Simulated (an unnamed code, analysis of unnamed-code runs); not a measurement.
**Interstitial Mn in Si: charge-transition level, PBE**

Subject: interstitial Mn in Si. Wanted: its charge-transition level, in one set-up (PBE, 64-site cell, PBE lattice, 420 eV, k: the single point 1/4 1/4 1/4 then 2x2x2 shifted 0.5 0.5 0.5). The model is a cell of 64 host atoms with 1 Mn put in. The level is the Fermi energy at which two charge states have equal formation energy, after a correction for the images of the charge. A local or semilocal functional is the cheapest first rung.

Measured beforehand: (+1/0) level below the conduction-band bottom: 0.42 eV, by DLTS (quoted in “Electronic structure of transition-atom impurities in semiconductors: Substitutional 3d impurities in silicon”, 1983, A. Zunger and U. Lindefelt, quoting earlier work (1981)). The calculation is set beside it at the end.

Main program and level: unnamed code; plane-wave PAW DFT, PBE; relaxation of all atoms of a defect supercell.

### Step 1. The starting structure

The cell holds 65 atoms: 64 Si and 1 Mn. Its edges and angles: a = 10.940 Å, b = 10.940 Å, c = 10.940 Å, α = 90.0°, β = 90.0°, γ = 90.0°. It derives from Si (space group Fd-3m). Nearest the centre at fractional (0.625, 0.625, 0.125): Mn65 at 0.00 Å, Si49 at 2.37 Å, Si51 at 2.37 Å, Si50 at 2.37 Å, Si52 at 2.37 Å, Si61 at 2.73 Å, Si38 at 2.73 Å, Si23 at 2.73 Å. The cell carries charge +1.

The host's primitive cell comes from a first run (plane-wave PAW DFT, PBE; relaxation of the host's cell and atoms): vectors of 3.868, 3.868 and 3.868 Å. That is 20.46 Å³ an atom, 2.2 % over the diffraction cell's volume. The supercell is built on it.

### Step 2. Relaxation, charge +1

Every later number rests on the structure around the defect, so the atoms are relaxed at the host's lattice first.

Input file relax0/input.yaml:

```yaml
relax:
  f_tol: 0.02
  max_steps: 80
  random_displacement: { amplitude: 0.02, seed: 341 }
crystal:
  lattice:
    - [10.93956648, 0.0, 0.0]
    - [0.0, 10.93956648, 0.0]
    - [0.0, 0.0, 10.93956648]
  atoms:
    - { symbol: Si, position: [0.0, 0.0, 0.25] }
    - { symbol: Si, position: [0.0, 0.25, 0.0] }
    - { symbol: Si, position: [0.25, 0.0, 0.0] }
    - { symbol: Si, position: [0.25, 0.25, 0.25] }
    - { symbol: Si, position: [0.125, 0.125, 0.375] }
    - { symbol: Si, position: [0.125, 0.375, 0.125] }
    - { symbol: Si, position: [0.375, 0.125, 0.125] }
    - { symbol: Si, position: [0.375, 0.375, 0.375] }
    - { symbol: Si, position: [0.0, 0.0, 0.75] }
    - { symbol: Si, position: [0.0, 0.25, 0.5] }
    - { symbol: Si, position: [0.25, 0.0, 0.5] }
    - { symbol: Si, position: [0.25, 0.25, 0.75] }
    - { symbol: Si, position: [0.125, 0.125, 0.875] }
    - { symbol: Si, position: [0.125, 0.375, 0.625] }
    - { symbol: Si, position: [0.375, 0.125, 0.625] }
    - { symbol: Si, position: [0.375, 0.375, 0.875] }
    - { symbol: Si, position: [0.0, 0.5, 0.25] }
    - { symbol: Si, position: [0.0, 0.75, 0.0] }
    - { symbol: Si, position: [0.25, 0.5, 0.0] }
    - { symbol: Si, position: [0.25, 0.75, 0.25] }
    - { symbol: Si, position: [0.125, 0.625, 0.375] }
    - { symbol: Si, position: [0.125, 0.875, 0.125] }
    - { symbol: Si, position: [0.375, 0.625, 0.125] }
    - { symbol: Si, position: [0.375, 0.875, 0.375] }
    - { symbol: Si, position: [0.0, 0.5, 0.75] }
    - { symbol: Si, position: [0.0, 0.75, 0.5] }
    - { symbol: Si, position: [0.25, 0.5, 0.5] }
    - { symbol: Si, position: [0.25, 0.75, 0.75] }
    - { symbol: Si, position: [0.125, 0.625, 0.875] }
    - { symbol: Si, position: [0.125, 0.875, 0.625] }
    - { symbol: Si, position: [0.375, 0.625, 0.625] }
    - { symbol: Si, position: [0.375, 0.875, 0.875] }
    - { symbol: Si, position: [0.5, 0.0, 0.25] }
    - { symbol: Si, position: [0.5, 0.25, 0.0] }
    - { symbol: Si, position: [0.75, 0.0, 0.0] }
    - { symbol: Si, position: [0.75, 0.25, 0.25] }
    - { symbol: Si, position: [0.625, 0.125, 0.375] }
    - { symbol: Si, position: [0.625, 0.375, 0.125] }
    - { symbol: Si, position: [0.875, 0.125, 0.125] }
    - { symbol: Si, position: [0.875, 0.375, 0.375] }
    - { symbol: Si, position: [0.5, 0.0, 0.75] }
    - { symbol: Si, position: [0.5, 0.25, 0.5] }
    - { symbol: Si, position: [0.75, 0.0, 0.5] }
    - { symbol: Si, position: [0.75, 0.25, 0.75] }
    - { symbol: Si, position: [0.625, 0.125, 0.875] }
    - { symbol: Si, position: [0.625, 0.375, 0.625] }
    - { symbol: Si, position: [0.875, 0.125, 0.625] }
    - { symbol: Si, position: [0.875, 0.375, 0.875] }
    - { symbol: Si, position: [0.5, 0.5, 0.25] }
    - { symbol: Si, position: [0.5, 0.75, 0.0] }
    - { symbol: Si, position: [0.75, 0.5, 0.0] }
    - { symbol: Si, position: [0.75, 0.75, 0.25] }
    - { symbol: Si, position: [0.625, 0.625, 0.375] }
    - { symbol: Si, position: [0.625, 0.875, 0.125] }
    - { symbol: Si, position: [0.875, 0.625, 0.125] }
    - { symbol: Si, position: [0.875, 0.875, 0.375] }
    - { symbol: Si, position: [0.5, 0.5, 0.75] }
    - { symbol: Si, position: [0.5, 0.75, 0.5] }
    - { symbol: Si, position: [0.75, 0.5, 0.5] }
    - { symbol: Si, position: [0.75, 0.75, 0.75] }
    - { symbol: Si, position: [0.625, 0.625, 0.875] }
    - { symbol: Si, position: [0.625, 0.875, 0.625] }
    - { symbol: Si, position: [0.875, 0.625, 0.625] }
    - { symbol: Si, position: [0.875, 0.875, 0.875] }
    - { symbol: Mn, position: [0.625, 0.625, 0.125], spin: 4.0 }
  host:
    repeats: [2, 2, 2]
    atoms:
      - { symbol: Si, position: [0.0, 0.0, 0.5] }
      - { symbol: Si, position: [0.0, 0.5, 0.0] }
      # ... 6 more atoms of the perfect host
total_charge: 1
basis:
  ecutwfc: 420
  xc_grid: 2
hamiltonian:
  xc: pbe
kpoints:
  mp_grid: { grid: [1, 1, 1], shift: [0.25, 0.25, 0.25] }
magnetization:
  spin_polarized: true
  initial_magnetization: 4
  spin_locking: { lock_magnetization: hard }
scf:
  occupations: { method: fermi_dirac, width: 0.01 }
  max_iter: 120
output:
  forces: true
  charged_corrections:
    epsilon: 12.98
    static_epsilon: 12.98
    defect_position: [0.625, 0.625, 0.125]
checkpoint:
  write: "../relax0.run"
  compress: false
  write_wavefunctions: true
  write_every: 100000
```

Launch:

```console
$ dft run input.yaml --threads 2 --pin off --max-ram 4710MiB --backend cpu --events-out ev --progress --plain --runs-dir out
```

Numbers of over 12 decimals in the logs are rounded to 6 here.

Log:

```text
[... repeated set-up lines and file paths are left out, and long positions are rounded to six places ...]
Engine: dft, aarch64-unknown-linux-gnu
Pseudopotentials: kind: paw
Pseudopotential: Si, paw, valence charge 4, recommended cutoff 420 eV (normal), Si.paw
Pseudopotential: Mn, paw, valence charge 15, recommended cutoff 420 eV (normal), Mn.paw
Functional definition: PBE
  parameter kappa = 0.804
  parameter beta = 0.066725
  exchange = pbe_x(kappa = kappa, mu = beta*pi^2/3)
  correlation = pbe_c(beta = beta)
Crystal: 65 atoms, lattice volume = 1309.183 Å³
Basis set: ecut = 420 eV, 25677 PW (Γ), exchange–correlation on 150×150×150 points (8 copies of the dense FFT grid, shifted against one another)
Bands: 202, of which v1, the nominal top of the filled ones, is band 135 counted from 1 (134 counted from 0)
Symmetry: 1 space group operations
k-points: 1
Non-local potential: Si, projectors of the file, l = 0: 2, l = 1: 2, l = 2: 2
Non-local potential: Mn, projectors of the file, l = 0: 3, l = 1: 2, l = 2: 3, l = 3: 1
PAW form: soft (Blöchl's): semilocal exchange-correlation on the pseudo side does not see the compensation charge
PAW one-centre angular grid: Si, 110 points (default); XC on 64 Gauss nodes
PAW one-centre angular grid: Mn, 590 points (default); XC on 64 Gauss nodes
Initial density: superposition of atomic densities (chi_scale 0.1, normalization cell)
Starting moments: Σ|m| = 4 μB on 1 of 65 sites
Initial wavefunctions: pseudopotential atomic-orbital guess
Functional: x = pbe(κ = 0.804, μ = 0.219515), c = pbe(β = 0.066725)
SCF iter   1: F=—  HF=-44598.700270 eV  |F-HF|=—  |Δ(HF+E_count)|=         —  Δρ=2.31e-2 (↑2.25e-2 ↓2.31e-2)  dr2=2.62e1  dr2_m=9.90e-2  M=4.000 μB ∫|m|=4.532 μB  β_m=0.30  ethr=3.10e-3  ⟨swp⟩=6.5  Hψ=1841  notcnv=0  defer=86
preconditioner: auto → Resta (q_TF=auto, 2.097 Å⁻¹)  ε∞=5.4  [insulator: Δε(μ)=0.101 eV  Ē_g=7.882 eV  σ=0.010 eV  W_gap=0.99  n_scr=202 (ndim 8)  ℏωp=16.6 eV  f_vac=0.000  D(μ)=1.35/eV (n_scr^D=0)  ε∞_Penn≈5.4]
spin=Collinear: Resta preconditioning applied to the charge; magnetization (m = ρ↑ − ρ↓) channel mixes plain (no charge-response kernel on spin).
SCF iter   2: F=—  HF=-44597.252440 eV  |F-HF|=—  |Δ(HF+E_count)|=    1.45e0  Δρ=1.73e-2 (↑1.69e-2 ↓1.73e-2)  dr2=1.46e1  dr2_m=1.13e-1  M=4.000 μB ∫|m|=4.550 μB  β_m=0.65  ethr=3.10e-3  ⟨swp⟩=2.5  Hψ=483  notcnv=0  defer=119
SCF iter   3: F=—  HF=-44595.421683 eV  |F-HF|=—  |Δ(HF+E_count)|=    1.83e0  Δρ=7.95e-3 (↑7.10e-3 ↓7.95e-3)  dr2=3.26e0  dr2_m=1.23e-2  M=4.000 μB ∫|m|=4.538 μB  β_m=0.52  ethr=3.10e-3  ⟨swp⟩=2.0  Hψ=626  notcnv=0  defer=120
SCF iter   4: F=—  HF=-44595.159548 eV  |F-HF|=—  |Δ(HF+E_count)|=   2.62e-1  Δρ=3.32e-3 (↑3.32e-3 ↓1.85e-3)  dr2=1.04e-1  dr2_m=5.26e-2  M=4.000 μB ∫|m|=4.587 μB  β_m=0.76  ethr=1.21e-3  ⟨swp⟩=4.0  Hψ=704  notcnv=0  defer=120
SCF iter   5: F=—  HF=-44595.258223 eV  |F-HF|=—  |Δ(HF+E_count)|=         —  Δρ=1.62e-3 (↑1.62e-3 ↓8.58e-4)  dr2=1.78e-2  dr2_m=1.67e-2  M=4.000 μB ∫|m|=4.535 μB  β_m=0.76  ethr=3.86e-5  ⟨swp⟩=4.0  Hψ=764  notcnv=0  defer=119
SCF iter   6: F=—  HF=-44595.266365 eV  |F-HF|=—  |Δ(HF+E_count)|=   8.14e-3  Δρ=4.88e-4 (↑4.88e-4 ↓1.10e-4)  dr2=4.18e-3  dr2_m=7.09e-4  M=4.000 μB ∫|m|=4.524 μB  β_m=0.86  ethr=6.61e-6  ⟨swp⟩=2.5  Hψ=626  notcnv=0  defer=119
SCF iter   7: F=—  HF=-44595.266999 eV  |F-HF|=—  |Δ(HF+E_count)|=   6.34e-4  Δρ=4.99e-5 (↑2.98e-5 ↓4.99e-5)  dr2=3.24e-5  dr2_m=1.25e-5  M=4.000 μB ∫|m|=4.515 μB  β_m=0.93  ethr=1.55e-6  ⟨swp⟩=2.0  Hψ=688  notcnv=0  defer=119
SCF iter   8: F=—  HF=-44595.267087 eV  |F-HF|=—  |Δ(HF+E_count)|=   8.83e-5  Δρ=3.39e-5 (↑3.39e-5 ↓3.37e-5)  dr2=5.67e-5  dr2_m=4.22e-7  M=4.000 μB ∫|m|=4.512 μB  β_m=0.89  ethr=1.20e-8  ⟨swp⟩=2.5  Hψ=675  notcnv=0  defer=119
SCF iter   9: F=—  HF=-44595.267084 eV  |F-HF|=—  |Δ(HF+E_count)|=   3.12e-6  Δρ=4.56e-6 (↑4.56e-6 ↓3.35e-6)  dr2=3.22e-7  dr2_m=1.51e-7  M=4.000 μB ∫|m|=4.511 μB  β_m=0.90  ethr=1.20e-8  ⟨swp⟩=2.0  Hψ=674  notcnv=0  defer=119
SCF iter  10: F=-44595.267082 eV  HF=-44595.267084 eV  |F-HF|=2.52e-6  |Δ(HF+E_count)|=   3.44e-7  Δρ=6.36e-6 (↑5.04e-6 ↓6.36e-6)  dr2=2.74e-6  dr2_m=1.41e-8  M=4.000 μB ∫|m|=4.511 μB  ethr=1.19e-10  ⟨swp⟩=1.0  Hψ=1086  notcnv=0
SCF 1 converged in 10 iterations: F = -44595.267082 eV  dr2 = 2.74e-6
  greatest PAW one-centre occupation: 1.002 electrons in one spin orbital (limit 2), on the Mn atom at site 64 (counted from 0), in its partial waves of l = 1
relax step   1: F+E_penalty+E_count = -44595.26708183 eV  Δ(F+E_penalty+E_count) = +0.000e0 eV  max|allowed force component| = 9.362e-1 eV/Å  Δτ_max = 0.0000 Å  (10 SCF iters, dr2 threshold 1.00e-5 eV, accepted)
[... the SCF cycles and remarks between the steps are left out from here to the last step ...]
relax step   2: F+E_penalty+E_count = -44595.58133710 eV  Δ(F+E_penalty+E_count) = -3.143e-1 eV  max|allowed force component| = 3.696e-1 eV/Å  Δτ_max = 0.0689 Å  (8 SCF iters, dr2 threshold 5.48e-5 eV, accepted)
relax step   3: F+E_penalty+E_count = -44595.55945495 eV  Δ(F+E_penalty+E_count) = +2.188e-2 eV  max|allowed force component| = 2.898e-1 eV/Å  Δτ_max = 0.0860 Å  (8 SCF iters, dr2 threshold 8.54e-6 eV, rejected (line search))
relax step   4: F+E_penalty+E_count = -44595.61417375 eV  Δ(F+E_penalty+E_count) = -3.284e-2 eV  max|allowed force component| = 2.509e-2 eV/Å  Δτ_max = 0.0413 Å  (8 SCF iters, accepted)
SCF iter   1: F=—  HF=-44595.615205 eV  |F-HF|=—  |Δ(HF+E_count)|=         —  Δρ=1.24e-4 (↑9.33e-5 ↓1.24e-4)  dr2=2.86e-4  dr2_m=7.12e-5  M=4.000 μB ∫|m|=4.563 μB  β_m=0.65  ethr=8.74e-7  ⟨swp⟩=5.0  Hψ=956  notcnv=0  defer=119
SCF iter   2: F=—  HF=-44595.614422 eV  |F-HF|=—  |Δ(HF+E_count)|=   7.83e-4  Δρ=4.61e-5 (↑3.94e-5 ↓4.61e-5)  dr2=3.95e-5  dr2_m=9.72e-6  M=4.000 μB ∫|m|=4.563 μB  β_m=0.65  ethr=1.06e-7  ⟨swp⟩=2.0  Hψ=734  notcnv=0  defer=119
SCF iter   3: F=—  HF=-44595.614432 eV  |F-HF|=—  |Δ(HF+E_count)|=   9.51e-6  Δρ=1.92e-5 (↑1.92e-5 ↓8.43e-6)  dr2=4.22e-6  dr2_m=1.16e-6  M=4.000 μB ∫|m|=4.563 μB  β_m=0.61  ethr=1.46e-8  ⟨swp⟩=2.0  Hψ=674  notcnv=0  defer=119
SCF iter   4: F=—  HF=-44595.614430 eV  |F-HF|=—  |Δ(HF+E_count)|=   1.37e-6  Δρ=5.35e-6 (↑5.00e-6 ↓5.35e-6)  dr2=1.18e-6  dr2_m=3.60e-8  M=4.000 μB ∫|m|=4.563 μB  β_m=0.61  ethr=1.56e-9  ⟨swp⟩=2.5  Hψ=675  notcnv=0  defer=119
SCF iter   5: F=—  HF=-44595.614431 eV  |F-HF|=—  |Δ(HF+E_count)|=   3.99e-7  Δρ=2.63e-6 (↑1.73e-6 ↓2.63e-6)  dr2=1.22e-7  dr2_m=4.08e-8  M=4.000 μB ∫|m|=4.563 μB  β_m=0.81  ethr=4.37e-10  ⟨swp⟩=2.5  Hψ=675  notcnv=0  defer=119
SCF iter   6: F=—  HF=-44595.614431 eV  |F-HF|=—  |Δ(HF+E_count)|=   1.35e-7  Δρ=1.15e-6 (↑1.15e-6 ↓1.00e-6)  dr2=1.94e-8  dr2_m=1.11e-8  M=4.000 μB ∫|m|=4.563 μB  β_m=0.90  ethr=4.53e-11  ⟨swp⟩=3.0  Hψ=684  notcnv=0  defer=119
SCF iter   7: F=-44595.614431 eV  HF=-44595.614431 eV  |F-HF|=5.55e-8  |Δ(HF+E_count)|=   8.67e-9  Δρ=9.81e-7 (↑8.37e-7 ↓9.81e-7)  dr2=5.80e-8  dr2_m=3.61e-10  M=4.000 μB ∫|m|=4.563 μB  ethr=7.19e-12  ⟨swp⟩=2.0  Hψ=1234  notcnv=0
SCF 5 converged in 7 iterations: F = -44595.614431 eV  dr2 = 5.80e-8
relax step   5: F+E_penalty+E_count = -44595.61443069 eV  Δ(F+E_penalty+E_count) = -2.569e-4 eV  max|allowed force component| = 1.630e-2 eV/Å  Δτ_max = 0.0034 Å  (7 SCF iters, accepted)
NSCF: frozen V_eff on 1 k-points
the band table was solved once a step of the walk had ended and its energy, with any forces and stress, was formed, with the checks that follow a solve (2154 applications of the Hamiltonian). They found nothing against the state; [...]
SCF converged after 7 iterations
Stability checked in part: among states of this total moment the steps that led to this state did not find it unstable. No probe was made; neither looks for a lower state of another moment (fixed_total_moment; see scf.lower_state_search)
Magnetization: 4.0000 μB (137.0000 up, 133.0000 down)
Absolute magnetization: 4.5685 μB (∫|ρ↑−ρ↓|, with the PAW one-centre terms)
Spin contamination: 0.1551 ħ² per cell (⟨S²⟩ above its minimum at these occupations)
Per-site moments (μB) at R_I (Å): [(0.00279864, 0.975641), (0.00673336, 0.975180), (0.00672741, 0.975099), [... 62 left out ...]
Free energy (F): -44595.614431 eV
Harris-Foulkes:  -44595.614431 eV  (|F-HF|=5.55e-8)
Internal energy: -44595.614431 eV  (E = F + TS)
E sigma→0 (E₀):  -44595.614431 eV
Entropy (-TS):   -0.000000 eV (-0.000 meV/atom)
Fermi energy:    6.488684 (↑ 6.511052, ↓ 6.488684) eV
--- Per-component energies (eV) ---
  E_band       = -68.402124
  E_kinetic    = 2865.764015
  E_local      = -5887.307833  (includes V_loc(G=0)·N_el)
  E_nonlocal   = 1899.221421
  E_hartree    = 2317.477998
  E_xc         = -3630.123224
  E_vxc        = -3116.932483  (∫ρ·V_xc dr)
  E_paw        = -34121.362438  (= ΣΔE_a)
  E_vpaw       = -464.083435  (= ΣTr[D̂ρ^β])
  E_aug_tail   = 0.000396  (compensation charges beyond the density's cutoff)
  E_ewald      = -8039.284765
  E_smearing   = -0.000000  (= −TS)
  E_closure    = 0.000000  (closes the sum)
  E_deformation_potential = 12.560219  (in the stress; not in F)
  Σ components = -44595.614431   (vs F -44595.614431, Δ=0.00e0)
--- Forces (eV/Å), atoms counted from 1 ---
  atom   1  Si    -0.00275019    -0.00219968    -0.00186157
  atom   2  Si     0.00079621     0.00274233    -0.00204611
  [... 20 atoms left out ...]
  atom  23  Si    -0.00110516    -0.00265210    -0.00164925
  [... 14 atoms left out ...]
  atom  38  Si    -0.00154256     0.00118546    -0.00270166
  [... 10 atoms left out ...]
  atom  49  Si     0.00053448     0.00610459    -0.00038847
  atom  50  Si     0.00031799    -0.00202501     0.00285398
  atom  51  Si    -0.00041506     0.00466350     0.00112028
  atom  52  Si     0.00058594     0.00741752     0.00342405
  [... 1 atom left out ...]
  atom  54  Si     0.00352172    -0.00134483     0.00331867
  atom  55  Si    -0.00113110     0.00105813     0.00155942
  [... 5 atoms left out ...]
  atom  61  Si    -0.00194214    -0.00236779    -0.00006435
  [... 3 atoms left out ...]
  atom  65  Mn     0.00040234    -0.01629913    -0.00739264
  max |Σ_I F_I| component: 5.96e-6 eV/Å
--- Charged-cell corrections in eV (Makov–Payne, q = +1.000 e, ε = 12.980) ---
  F (periodic)     = -44595.614431  (uncorrected; the corrections below are reported, never added to it)
  E_corr1          = +0.143864  (monopole, q²α_M/2εL)
  F Makov-Payne    = -44595.470567  (F + E_corr1; no measured alignment; for a localised charge, not one spread in a band: unchecked)
  no potential alignment in this run, which stands beside a crystal: run the host's input off dft write-host-input, and read the two finished runs by dft place-levels (neither reads a slab, a wire or a sheet, whose cell leaves a vacuum)
--- Band table (eV) ---
  k-point 0 ↑: bands = ["-74.0716", "-43.0406", "-43.0382", "-42.5209", [... 194 left out ...] "10.2776", "10.2913", "10.4463", "10.4523"]
  k-point 0 ↓: bands = ["-70.8339", "-39.7404", "-39.7390", "-39.6067", [... 194 left out ...] "10.3365", "10.3366", "10.4730", "10.4775"]
--- Relaxed structure (5 steps of the walk, 4 accepted, 0 SCFs on fresh bases) ---
  F+E_penalty+E_count = -44595.61443069 eV   max|allowed force component| = 1.630e-2 eV/Å
  atoms:
    - { symbol: Si, position: [0.000296, 0.000220, 0.249778] }
    - { symbol: Si, position: [0.000722, 0.249473, 0.000952] }
    [... 20 atoms left out ...]
    - { symbol: Si, position: [0.376261, 0.624788, 0.125013] }
    [... 14 atoms left out ...]
    - { symbol: Si, position: [0.624795, 0.376073, 0.125066] }
    [... 10 atoms left out ...]
    - { symbol: Si, position: [0.496615, 0.496449, 0.257443] }
    - { symbol: Si, position: [0.496546, 0.757301, -0.003285] }
    - { symbol: Si, position: [0.757133, 0.496542, -0.003106] }
    - { symbol: Si, position: [0.751332, 0.751184, 0.251525] }
    [... 1 atom left out ...]
    - { symbol: Si, position: [0.624575, 0.878851, 0.124797] }
    - { symbol: Si, position: [0.878904, 0.624523, 0.124827] }
    [... 5 atoms left out ...]
    - { symbol: Si, position: [0.624778, 0.624803, 0.876428] }
    [... 3 atoms left out ...]
    - { symbol: Mn, position: [0.624371, 0.624767, 0.124815] }
```

Run time: 4.3 min. Hardware: 2 threads of Arm Neoverse V2, shared host; peak memory 2.9 GiB.

Step by step:

```csv
step,energy less that of the first step (eV),largest force component (eV/Å)
1,0.0000,0.9362
2,-0.3143,0.3696
3,-0.2924,0.2898
4,-0.3471,0.0251
5,-0.3473,0.0163
```

Relaxation step 3 was tried and not accepted.

The atoms that moved most (Å, from the sites as typed, ahead of the random displacement, the mean shift of all atoms taken out):

```csv
atom,dx,dy,dz,length
Si50,-0.039,0.079,-0.040,0.097
Si49,-0.038,-0.040,0.078,0.095
Si51,0.077,-0.039,-0.038,0.094
Si32,-0.049,0.031,-0.049,0.076
Si8,-0.049,-0.048,0.030,0.075
Si48,0.030,-0.048,-0.048,0.075
Si55,0.041,-0.006,-0.006,0.042
Si53,-0.006,-0.006,0.041,0.042
```

Neighbours of Mn65 at the end:

```csv
atom,distance (Å)
Si52,2.401
Si50,2.454
Si49,2.455
Si51,2.457
Si23,2.714
Si61,2.717
Si38,2.721
Si54,2.780
Si53,2.782
Si55,2.784
```

Read from the output:

```
free energy                           : -44595.6144 eV
total moment                          : 4.000 μB
integral of the absolute spin density : 4.569 μB
spin contamination                    : 0.1551
```

The series, run alike:

```csv
run,outcome,energy less the first (eV),moment (μB),time
"relaxation, charge +1",converged,0.0000,4.00,4.3 min
"relaxation, charge 0",converged,6.6042,3.00,15 min
```

The relaxation ends 5.3 meV an atom lower than the displaced start, with a largest force component of 0.016 eV/Å.

[end of part 1 of 2]

[Logs are printed without paths, hosts, clocks, repeated set-up lines and the standing remarks that a program may print on its own settings, such as how far it seeks lower states.]

[Hosts, paths, dates, database ids (printed as entryN), source tags and the programs' standing remarks are cut or masked in the printed files.]

[For some hosts the program warned that the k-mesh of the response run may be too coarse for force constants and the static dielectric constant; such warnings are not shown here.]
